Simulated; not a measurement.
# Gd2CCl2: parallel and opposed starts

A self-consistent run ends on one state, which hangs on the start. Several orders of Gd2CCl2 are therefore started and their energies compared.

Method: PBEsol with U = 6 eV on Gd f; plane-wave spin-polarised DFT, collinear, default PAW files, self-consistent single point.

In doubt: couplings from runs with rigid moments are approximate, which bears on exchange couplings and what follows from them.

## 1. Starting point

It takes space group P-3m1 (No. 164, trigonal). The conventional cell has a = 3.763 Å, b = 3.763 Å, c = 9.459 Å, α = 90.00°, β = 90.00°, γ = 120.00°. Nearest to Gd lie 3 C at 2.57 Å and 3 Cl at 2.81 Å. C has 6 Gd at 2.57 Å nearest. Nearest to Cl lie 3 Gd at 2.81 Å. Farther neighbours and most contacts between anions are not listed.

## 2. Order 1, typed as ferro ++

The first start has every moment pointing the same way.

Contents of input.yaml:

```yaml
crystal:
  lattice:
    - [3.7633, 0.0, 0.0]
    - [-1.88165, 3.2591134021, 0.0]
    - [0.0, 0.0, 9.4593]
  atoms:
    - { symbol: Gd, position: [0.3333333333, 0.6666666667, 0.35475], spin: 7.0 }
    - { symbol: Gd, position: [0.6666666667, 0.3333333333, 0.64525], spin: 7.0 }
    - { symbol: C, position: [0.0, 0.0, 0.5] }
    - { symbol: Cl, position: [0.3333333333, 0.6666666667, 0.8343] }
    - { symbol: Cl, position: [0.6666666667, 0.3333333333, 0.1657] }
magnetization:
  spin_polarized: true
kpoints:
  mp_grid: { grid: [8, 8, 4] }
hamiltonian:
  xc: pbesol
  hubbard:
    sites: [{ species: Gd, l: f, u_eff: 6.0 }]
    projectors: ortho-atomic
scf:
  occupations: { method: fermi_dirac, width: 0.02 }
  lower_state_search: "off"
checkpoint:
  write: ground.run
  compress: false
  write_wavefunctions: false
  write_every: 100000
```

On the command line:

```sh
$ dft run input.yaml --threads 4 --pin off --max-ram 8192MiB --backend cpu --events-out ev --progress --plain --runs-dir out
```

Numbers of over 12 decimals in the logs are rounded to 6 here.

The program printed:

```text
Engine: dft, x86_64-unknown-linux-gnu
Pseudopotentials: kind: paw
Pseudopotential: Gd, paw, valence charge 18, recommended cutoff 420 eV (normal), Gd.paw
Pseudopotential: C, paw, valence charge 4, recommended cutoff 420 eV (normal), C.paw
Pseudopotential: Cl, paw, valence charge 7, recommended cutoff 420 eV (normal), Cl.paw
Functional definition: PBEsol
  exchange = pbesol_x
  correlation = pbesol_c
Crystal: 5 atoms, lattice volume = 116.019 Å³
Basis set: ecut = 420 eV, 2251 PW (Γ)
Bands: 41, of which v1, the nominal top of the filled ones, is band 27 counted from 1 (26 counted from 0)
Symmetry: 12 space group operations
Space group: P-3m1 (ITA 164), of the structure as read, at distance tolerance 4.9e-5 Å
Magnetic group: BNS 164.85 (UNI 1315), of the structure as read, at distance tolerance 4.9e-5 Å
k-points: 35 of 256
Non-local potential: Gd, projectors of the file, l = 0: 3, l = 1: 2, l = 2: 2, l = 3: 3
Non-local potential: C, projectors of the file, l = 0: 2, l = 1: 2, l = 2: 1
Non-local potential: Cl, projectors of the file, l = 0: 2, l = 1: 2, l = 2: 2
PAW form: soft (Blöchl's): semilocal exchange-correlation on the pseudo side does not see the compensation charge
PAW frozen core: Gd, regenerated for the run's functional, and the local potential with it (the file was generated under x = pbe(κ = 0.804, μ = 0.219515), c = pbe(β = 0.066725))
PAW frozen core: C, regenerated for the run's functional, and the local potential with it (the file was generated under x = pbe(κ = 0.804, μ = 0.219515), c = pbe(β = 0.066725))
PAW frozen core: Cl, regenerated for the run's functional, and the local potential with it (the file was generated under x = pbe(κ = 0.804, μ = 0.219515), c = pbe(β = 0.066725))
PAW one-centre angular grid: Gd, 590 points (default); XC on 64 Gauss nodes
PAW one-centre angular grid: C, 110 points (default); XC on 64 Gauss nodes
PAW one-centre angular grid: Cl, 110 points (default); XC on 64 Gauss nodes
Initial density: superposition of atomic densities (chi_scale 0.1, normalization cell, long waves kept whole (reshape's long-wave potential 2.06 eV rms))
Starting moments: Σ|m| = 14 μB on 2 of 5 sites
Initial wavefunctions: pseudopotential atomic-orbital guess
Functional: x = pbesol(κ = 0.804, μ = 0.123457), c = pbesol(β = 0.046)
SCF iter   1: F=—  HF=-20881.458487 eV  |F-HF|=—  |Δ(HF+E_count)|=         —  Δρ=2.53e-1 (↑2.32e-1 ↓2.53e-1)  dr2=1.06e3  dr2_m=5.04e0  M=9.030 μB ∫|m|=9.089 μB  β_m=0.30  ethr=3.10e-3  ⟨swp⟩=7.9  Hψ=14083  notcnv=0
preconditioner: auto → Kerker (q_TF=auto, 2.402 Å⁻¹)  [metal: Δε(μ)=0.008 eV  Ē_g=10.519 eV  σ=0.020 eV  W_gap=0.10  n_scr=36 (ndim 8)  ℏωp=22.9 eV  f_vac=0.057  D(μ)=51.92/eV (n_scr^D=1454)]
spin=Collinear: Kerker preconditioning applied to the charge; magnetization (m = ρ↑ − ρ↓) channel mixes plain (no charge-response kernel on spin).
SCF iter   2: F=—  HF=-20865.226547 eV  |F-HF|=—  |Δ(HF+E_count)|=    1.62e1  Δρ=2.69e-1 (↑9.64e-2 ↓2.69e-1)  dr2=1.82e2  dr2_m=1.13e1  M=12.029 μB ∫|m|=12.809 μB  β_m=1.00  ethr=3.10e-3  ⟨swp⟩=7.9  Hψ=10710  notcnv=0  defer=338
SCF iter   3: F=—  HF=-20834.252130 eV  |F-HF|=—  |Δ(HF+E_count)|=    3.10e1  Δρ=1.28e-1 (↑9.65e-2 ↓1.28e-1)  dr2=6.74e1  dr2_m=1.21e1  M=13.992 μB ∫|m|=14.928 μB  β_m=1.00  ethr=3.10e-3  ⟨swp⟩=6.1  Hψ=11263  notcnv=0  defer=220
SCF iter   4: F=—  HF=-20829.204083 eV  |F-HF|=—  |Δ(HF+E_count)|=    5.05e0  Δρ=3.08e-2 (↑3.08e-2 ↓2.51e-2)  dr2=2.60e1  dr2_m=5.23e-2  M=13.974 μB ∫|m|=14.290 μB  β_m=0.30  ethr=3.10e-3  ⟨swp⟩=4.9  Hψ=9001  notcnv=0  defer=258
SCF iter   5: F=—  HF=-20830.425669 eV  |F-HF|=—  |Δ(HF+E_count)|=    1.22e0  Δρ=3.16e-2 (↑3.16e-2 ↓1.97e-2)  dr2=8.13e0  dr2_m=3.13e-1  M=14.000 μB ∫|m|=14.526 μB  β_m=1.00  ethr=3.10e-3  ⟨swp⟩=4.6  Hψ=7034  notcnv=0  defer=236
SCF iter   6: F=—  HF=-20829.786276 eV  |F-HF|=—  |Δ(HF+E_count)|=   6.39e-1  Δρ=1.98e-2 (↑1.98e-2 ↓1.23e-2)  dr2=1.24e0  dr2_m=8.57e-2  M=14.000 μB ∫|m|=14.492 μB  β_m=1.00  ethr=3.10e-3  ⟨swp⟩=6.3  Hψ=8679  notcnv=0  defer=226
SCF iter   7: F=—  HF=-20830.350173 eV  |F-HF|=—  |Δ(HF+E_count)|=   5.64e-1  Δρ=1.44e-2 (↑1.44e-2 ↓8.27e-3)  dr2=9.47e-1  dr2_m=2.59e-2  M=14.000 μB ∫|m|=14.496 μB  β_m=1.00  ethr=2.29e-3  ⟨swp⟩=3.4  Hψ=6737  notcnv=0  defer=236
SCF iter   8: F=—  HF=-20831.025230 eV  |F-HF|=—  |Δ(HF+E_count)|=   6.75e-1  Δρ=1.29e-2 (↑1.29e-2 ↓6.36e-3)  dr2=7.79e-1  dr2_m=1.70e-2  M=14.000 μB ∫|m|=14.466 μB  β_m=1.00  ethr=1.75e-3  ⟨swp⟩=3.3  Hψ=6677  notcnv=0  defer=231
SCF iter   9: F=—  HF=-20830.999653 eV  |F-HF|=—  |Δ(HF+E_count)|=   2.56e-2  Δρ=3.78e-3 (↑3.78e-3 ↓3.04e-3)  dr2=4.92e-2  dr2_m=5.63e-3  M=14.000 μB ∫|m|=14.451 μB  β_m=1.00  ethr=1.44e-3  ⟨swp⟩=6.4  Hψ=7971  notcnv=0  defer=235
SCF iter  10: F=—  HF=-20831.096141 eV  |F-HF|=—  |Δ(HF+E_count)|=   9.65e-2  Δρ=1.88e-3 (↑1.88e-3 ↓1.56e-3)  dr2=1.74e-2  dr2_m=1.15e-4  M=14.000 μB ∫|m|=14.461 μB  β_m=1.00  ethr=9.12e-5  ⟨swp⟩=4.6  Hψ=6313  notcnv=0  defer=227
SCF iter  11: F=—  HF=-20831.167696 eV  |F-HF|=—  |Δ(HF+E_count)|=   7.16e-2  Δρ=1.62e-3 (↑1.62e-3 ↓1.24e-3)  dr2=9.24e-3  dr2_m=7.50e-5  M=14.000 μB ∫|m|=14.462 μB  β_m=0.30  ethr=3.22e-5  ⟨swp⟩=6.0  Hψ=7689  notcnv=0  defer=231
Mixer restart at iter 11: flushing history
spin-set hold released at iteration 11 (site moments contracting): the magnetisation degrees of freedom join the quasi-Newton model from the next iteration; the mixer history was flushed
SCF iter  12: F=—  HF=-20831.197121 eV  |F-HF|=—  |Δ(HF+E_count)|=   2.94e-2  Δρ=9.63e-4 (↑9.63e-4 ↓7.89e-4)  dr2=3.88e-3  dr2_m=2.98e-5  M=14.000 μB ∫|m|=14.462 μB  β_m=0.65  ethr=1.71e-5  ⟨swp⟩=3.1  Hψ=5366  notcnv=0  defer=218
SCF iter  13: F=—  HF=-20831.230041 eV  |F-HF|=—  |Δ(HF+E_count)|=   3.29e-2  Δρ=8.03e-4 (↑8.03e-4 ↓2.59e-4)  dr2=1.30e-3  dr2_m=1.29e-4  M=14.000 μB ∫|m|=14.461 μB  β_m=0.55  ethr=7.18e-6  ⟨swp⟩=4.3  Hψ=7313  notcnv=0  defer=224
SCF iter  14: F=—  HF=-20831.229393 eV  |F-HF|=—  |Δ(HF+E_count)|=   6.48e-4  Δρ=2.13e-4 (↑2.13e-4 ↓1.66e-4)  dr2=3.55e-4  dr2_m=1.01e-5  M=14.000 μB ∫|m|=14.462 μB  β_m=0.78  ethr=2.40e-6  ⟨swp⟩=3.9  Hψ=6645  notcnv=0  defer=223
SCF iter  15: F=—  HF=-20831.229639 eV  |F-HF|=—  |Δ(HF+E_count)|=   2.46e-4  Δρ=9.25e-5 (↑9.25e-5 ↓8.98e-5)  dr2=1.33e-4  dr2_m=2.92e-7  M=14.000 μB ∫|m|=14.462 μB  β_m=0.89  ethr=6.57e-7  ⟨swp⟩=2.2  Hψ=3496  notcnv=0  defer=219
SCF iter  16: F=—  HF=-20831.229773 eV  |F-HF|=—  |Δ(HF+E_count)|=   1.33e-4  Δρ=3.01e-5 (↑3.01e-5 ↓2.61e-5)  dr2=1.08e-5  dr2_m=9.50e-8  M=14.000 μB ∫|m|=14.463 μB  β_m=0.94  ethr=2.47e-7  ⟨swp⟩=2.6  Hψ=4163  notcnv=0  defer=218
SCF iter  17: F=—  HF=-20831.229780 eV  |F-HF|=—  |Δ(HF+E_count)|=   7.16e-6  Δρ=6.11e-6 (↑6.11e-6 ↓5.68e-6)  dr2=2.86e-7  dr2_m=3.02e-9  M=14.000 μB ∫|m|=14.463 μB  β_m=0.97  ethr=2.00e-8  ⟨swp⟩=2.2  Hψ=4385  notcnv=0  defer=219
SCF iter  18: F=-20831.229780 eV  HF=-20831.229780 eV  |F-HF|=1.20e-8  |Δ(HF+E_count)|=   1.00e-7  Δρ=3.34e-6 (↑3.34e-6 ↓3.18e-6)  dr2=5.60e-8  dr2_m=8.84e-10  M=14.000 μB ∫|m|=14.463 μB  ethr=1.85e-10  ⟨swp⟩=14.2  Hψ=17666  notcnv=0
SCF 1 converged in 18 iterations: F = -20831.229780 eV  dr2 = 5.60e-8
  greatest PAW one-centre occupation: 0.998 electrons in one spin orbital (limit 2), on the Gd atom at site 1 (counted from 0), in its partial waves of l = 0
SCF converged after 18 iterations
Magnetization: 14.0000 μB (34.0000 up, 20.0000 down)
Absolute magnetization: 14.4625 μB (∫|ρ↑−ρ↓|, with the PAW one-centre terms)
Spin contamination: 0.0323 ħ² per cell (⟨S²⟩ above its minimum at these occupations)
Per-site moments (μB) at R_I (Å): [(6.948915, 1.060421), (6.948915, 1.060421), (-0.166446, 1.060421), (-0.025038, 1.160787), (-0.025038, 1.160787)]
Free energy (F): -20831.229780 eV
Harris-Foulkes:  -20831.229780 eV  (|F-HF|=1.20e-8)
Internal energy: -20831.229779 eV  (E = F + TS)
E sigma→0 (E₀):  -20831.229779 eV
Entropy (-TS):   -0.000001 eV (-0.000 meV/atom)
Fermi energy:    8.357996 eV
--- Per-component energies (eV) ---
  E_band       = -191.613012
  E_kinetic    = 1217.541607
  E_local      = -6798.333243  (includes V_loc(G=0)·N_el)
  E_nonlocal   = 659.015040
  E_hartree    = 2894.233782
  E_xc         = -725.273428
  E_vxc        = -809.784798  (∫ρ·V_xc dr)
  E_hubbard    = 0.270114  (on-site DFT+U / exact-exchange correction)
  E_vhub       = -41.635509  (the Hubbard potential's part of the band-sum identity)
  E_paw        = -14067.751651  (= ΣΔE_a)
  E_vpaw       = -206.887809  (= ΣTr[D̂ρ^β])
  E_aug_tail   = 0.000196  (compensation charges beyond the density's cutoff)
  E_ewald      = -4012.432502
  E_core_change = 1.500306  (= ΣΔE_core)
  E_smearing   = -0.000001  (= −TS)
  E_closure    = -0.000000  (closes the sum)
  Σ components = -20831.229780   (vs F -20831.229780, Δ=0.00e0)
Occupation matrices written to <dir>
```

Wall time 9.7 s (4 threads of Intel Xeon 6975P-C (Granite Rapids), shared host); peak memory 0.71 GiB; 30 s of CPU time.

Site moment by atom:

| atom | site moment (μB) |
| --- | --- |
| Gd1 | 6.95 |
| Gd2 | 6.95 |
| C3 | -0.17 |
| Cl4 | -0.03 |
| Cl5 | -0.03 |

The run ends ferromagnetic, with moments up to 6.95 μB.

## 3. Order 2, typed as antiferro +−

Opposed moments come next; the k mesh has the same density, so that energies compare.

input.yaml, as its differences from that of step 2:

```diff
@@ -7,3 +7,3 @@
     - { symbol: Gd, position: [0.3333333333, 0.6666666667, 0.35475], spin: 7.0 }
-    - { symbol: Gd, position: [0.6666666667, 0.3333333333, 0.64525], spin: 7.0 }
+    - { symbol: Gd, position: [0.6666666667, 0.3333333333, 0.64525], spin: -7.0 }
     - { symbol: C, position: [0.0, 0.0, 0.5] }
```

The program printed:

```text
[...]
Crystal: 5 atoms, lattice volume = 116.019 Å³
Basis set: ecut = 420 eV, 2251 PW (Γ)
Bands: 41, of which v1, the nominal top of the filled ones, is band 27 counted from 1 (26 counted from 0)
Symmetry: 6 space group operations
[...]
k-points: 35 of 256 (time reversal used)
[...]
Starting moments: Σ|m| = 14 μB on 2 of 5 sites
Starting magnetic order: antiferromagnet; an inversion exchanges its spin sublattices: spin-degenerate at every k-point
[...]
SCF iter   1: F=—  HF=-20881.819359 eV  |F-HF|=—  |Δ(HF+E_count)|=         —  Δρ=2.45e-1 (↑2.45e-1 ↓2.45e-1)  dr2=1.07e3  dr2_m=4.98e0  M=0.000 μB ∫|m|=8.734 μB  β_m=0.30  ethr=3.10e-3  ⟨swp⟩=7.5  Hψ=14221  notcnv=0  defer=13
[...]
SCF iter   2: F=—  HF=-20866.254632 eV  |F-HF|=—  |Δ(HF+E_count)|=    1.56e1  Δρ=2.06e-1 (↑2.06e-1 ↓2.06e-1)  dr2=1.96e2  dr2_m=9.99e0  M=-0.001 μB ∫|m|=12.394 μB  β_m=1.00  ethr=3.10e-3  ⟨swp⟩=6.7  Hψ=10231  notcnv=0  defer=310
[...]
spin=Collinear: Resta preconditioning applied to the charge; magnetization (m = ρ↑ − ρ↓) channel mixes plain (no charge-response kernel on spin).
SCF iter   3: F=—  HF=-20827.341262 eV  |F-HF|=—  |Δ(HF+E_count)|=    3.89e1  Δρ=1.20e-1 (↑1.20e-1 ↓1.20e-1)  dr2=1.14e1  dr2_m=1.46e1  M=0.000 μB ∫|m|=14.497 μB  β_m=1.00  ethr=3.10e-3  ⟨swp⟩=4.5  Hψ=9514  notcnv=0  defer=360
[...]
SCF iter  14: F=-20831.233276 eV  HF=-20831.233275 eV  |F-HF|=2.01e-8  |Δ(HF+E_count)|=   8.23e-7  Δρ=1.55e-6 (↑1.52e-6 ↓1.55e-6)  dr2=1.41e-8  dr2_m=1.88e-10  M=-0.000 μB ∫|m|=14.380 μB  ethr=1.85e-10  ⟨swp⟩=13.9  Hψ=18160  notcnv=0
SCF 1 converged in 14 iterations: F = -20831.233276 eV  dr2 = 1.41e-8
[...]
SCF converged after 14 iterations
Magnetization: -0.0000 μB (27.0000 up, 27.0000 down)
Absolute magnetization: 14.3804 μB (∫|ρ↑−ρ↓|, with the PAW one-centre terms)
[...]
Per-site moments (μB) at R_I (Å): [(6.961490, 1.060421), (-6.961491, 1.060421), (-5.592362245042902e-8, 1.060421), (0.018442, 1.160787), (-0.018442, 1.160787)]
Free energy (F): -20831.233276 eV
[...]
Internal energy: -20831.233276 eV  (E = F + TS)
E sigma→0 (E₀):  -20831.233276 eV
Fermi energy:    8.480556 eV
[...]
Occupation matrices written to <dir>
```

The job ended after 11 s (4 threads; peak memory 0.69 GiB).

Site moment by atom:

```
atom  site moment (μB)
 Gd1              6.96
 Gd2             -6.96
  C3              0.00
 Cl4              0.02
 Cl5             -0.02
```

The run ends antiferromagnetic, with moments up to 6.96 μB, 0.699 meV an atom below the first run in free energy.

## 4. Start 3: antiferro q=(0,1/2,0) +−−+

Wavevectors q are in fractions of the reciprocal vectors of the first cell as typed.

This order needs a doubled cell of 10 atoms.

input.yaml, the sections that differ from step 3:

```yaml
crystal:
  lattice:
    - [3.7633, 0.0, 0.0]
    - [-3.7633, 6.5182268042, 0.0]
    - [0.0, 0.0, 9.4593]
  atoms:
    - { symbol: Gd, position: [0.3333333333, 0.3333333334, 0.35475], spin: 7.0 }
    - { symbol: Gd, position: [0.3333333333, 0.8333333333, 0.35475], spin: -7.0 }
    - { symbol: Gd, position: [0.6666666667, 0.1666666666, 0.64525], spin: -7.0 }
    - { symbol: Gd, position: [0.6666666667, 0.6666666666, 0.64525], spin: 7.0 }
    - { symbol: C, position: [0.0, 0.0, 0.5] }
    - { symbol: C, position: [0.0, 0.5, 0.5] }
    - { symbol: Cl, position: [0.3333333333, 0.3333333334, 0.8343] }
    - { symbol: Cl, position: [0.3333333333, 0.8333333333, 0.8343] }
    - { symbol: Cl, position: [0.6666666667, 0.1666666666, 0.1657] }
    - { symbol: Cl, position: [0.6666666667, 0.6666666666, 0.1657] }
kpoints:
  mp_grid: { grid: [8, 4, 4] }
# magnetization, hamiltonian, scf, checkpoint: as in step 3
```

The program printed:

```text
[...]
Crystal: 10 atoms, lattice volume = 232.037 Å³
Basis set: ecut = 420 eV, 4523 PW (Γ)
Bands: 82, of which v1, the nominal top of the filled ones, is band 54 counted from 1 (53 counted from 0)
Symmetry: 4 space group operations
[...]
k-points: 46 of 128
[...]
Starting moments: Σ|m| = 28 μB on 4 of 10 sites
[...]
Free energy (F): -41662.455638 eV
[...]
Internal energy: -41662.455638 eV  (E = F + TS)
E sigma→0 (E₀):  -41662.455638 eV
Entropy (-TS):   -0.000000 eV (-0.000 meV/atom)
Fermi energy:    8.520844 eV
[...]
Occupation matrices written to <dir>
[key lines of the parts left out:]
SCF converged after 20 iterations
Magnetization: -0.0000 μB (54.0000 up, 54.0000 down)
```

Elapsed: 46 s, on 4 threads; peak memory 1.9 GiB.

Site moment by atom:

| atom | site moment (μB) |
| --- | --- |
| Gd1 | 6.95 |
| Gd2 | -6.95 |
| Gd3 | -6.95 |
| Gd4 | 6.95 |
| C5 | 0.05 |
| C6 | -0.05 |
| Cl7 | 0.01 |
| Cl8 | -0.01 |
| Cl9 | -0.01 |
| Cl10 | 0.01 |

The run ends antiferromagnetic, with moments up to 6.95 μB, 0.392 meV an atom above the first run in free energy.

## 5. Run 4 (antiferro q=(0,1/2,0) +−+−)

The density is converged from the given moments; the state reached depends on that start.

This order needs a doubled cell of 10 atoms.

input.yaml, as its differences from that of step 4:

```diff
@@ -8,4 +8,4 @@
     - { symbol: Gd, position: [0.3333333333, 0.8333333333, 0.35475], spin: -7.0 }
-    - { symbol: Gd, position: [0.6666666667, 0.1666666666, 0.64525], spin: -7.0 }
-    - { symbol: Gd, position: [0.6666666667, 0.6666666666, 0.64525], spin: 7.0 }
+    - { symbol: Gd, position: [0.6666666667, 0.1666666666, 0.64525], spin: 7.0 }
+    - { symbol: Gd, position: [0.6666666667, 0.6666666666, 0.64525], spin: -7.0 }
     - { symbol: C, position: [0.0, 0.0, 0.5] }
```

The program printed:

```text
[...]
Crystal: 10 atoms, lattice volume = 232.037 Å³
Basis set: ecut = 420 eV, 4523 PW (Γ)
Bands: 82, of which v1, the nominal top of the filled ones, is band 54 counted from 1 (53 counted from 0)
[... 1 set-up line as in the run before ...]
[...]
k-points: 46 of 128
[...]
Starting moments: Σ|m| = 28 μB on 4 of 10 sites
[...]
Free energy (F): -41662.473086 eV
[...]
Internal energy: -41662.473086 eV  (E = F + TS)
E sigma→0 (E₀):  -41662.473086 eV
Fermi energy:    8.480297 eV
[...]
Occupation matrices written to <dir>
[key lines of the parts left out:]
SCF converged after 19 iterations
Magnetization: 0.0000 μB (54.0000 up, 54.0000 down)
```

It took 48 s on 4 threads; peak memory 1.9 GiB; 2.8 min of CPU time.

The run ends antiferromagnetic, with moments up to 6.96 μB, 1.35 meV an atom below the first run in free energy.

## 6. The states side by side

Lowest of the starts tried; no proof of the ground state. Ranking, by row:

| typed order | final state | order kept | energy over the lowest (meV an atom) | energy (meV a magnetic atom) | largest moment (μB) | net moment (μB a cell) | atoms |
| --- | --- | --- | --- | --- | --- | --- | --- |
| antiferro q=(0,1/2,0) +-+- | antiferromagnetic | yes | 0 | 0 | 6.963 | 0 | 10 |
| antiferro +- | antiferromagnetic | yes | 0.653 | 1.634 | 6.961 | 0 | 5 |
| ferro ++ | ferromagnetic | yes | 1.353 | 3.382 | 6.949 | 14 | 5 |
| antiferro q=(0,1/2,0) +--+ | antiferromagnetic | yes | 1.745 | 4.362 | 6.954 | 0 | 10 |

## 7. Do the couplings give these energies?

Couplings from a run on the lowest state (rigid moments), the nearest shells, then any above a tenth of the largest J:

```csv
pair,distance (Å),mean J (meV),range within the shell (meV)
Gd–Gd,3.50,-0.0288,0.28
Gd–Gd,3.76,-0.241,0.077
Gd–Gd,5.14,-0.649,0.0088
Gd–Gd,6.37,-0.00359,0
Gd–Gd,6.52,-0.0219,0
Gd–Gd,7.05,-3.2e-4,0
Gd–Gd,7.53,-0.0254,0
Gd–Gd,8.00,-5.2e-4,0
```

With E = −Σ J e·e over ordered pairs, summed pair by pair out to 11.21 Å, the orders cost (meV a magnetic atom):

| typed order | self-consistent | from the couplings |
| --- | --- | --- |
| antiferro q=(0,1/2,0) +-+- | 0.0 | 0.0 |
| antiferro +- | 1.6 | 2.2 |
| ferro ++ | 3.4 | 6.9 |
| antiferro q=(0,1/2,0) +--+ | 4.4 | 4.4 |

## 8. Results

```yaml
lowest_state_found: antiferromagnetic (typed antiferro q=(0,1/2,0) +−+−)
largest_site_moment_in_that_state: 6.96 μB
net_moment_a_cell_in_that_state: 0 μB
next_state: antiferromagnetic, 1.63 meV a magnetic atom higher
```

In words: Of the runs that finished, the antiferromagnetic state from the start «antiferro q=(0,1/2,0) +−+−» lies lowest, with moments up to 6.96 μB, 1.6 meV a magnetic atom below the next, another antiferromagnetic state. The two lowest states lie so close that the mesh, the functional or spin–orbit coupling could swap them. The moments on Gd change by no more than 1 % between the orders, so they keep their size. The couplings rank the orders otherwise than the self-consistent runs; why was not tested.

**Limits.** Only 4 distinct collinear end states were compared; further patterns, canted and longer-period orders are not in the ranking. The cell is a database entry; whether it is the phase that this substance takes at low temperature was not checked, so the results belong to this structure alone. The program's own search for lower states was off in the run that this rests on. The 4f shell is half filled, so it carries no orbital moment to first order.

[Logs and program files are shortened in this print: banners, set-up blocks, solver, clock and traceback lines can be left out without a mark of their own.]

[Logs are printed without paths, hosts, clocks, repeated set-up lines and the standing remarks that a program may print on its own settings, such as how far it seeks lower states.]

[Hosts, paths, dates, database ids (printed as entryN), source tags and the programs' standing remarks are cut or masked in the printed files.]

[Where a cell is said to come from a database of computed structures, the database is the Materials Project.]
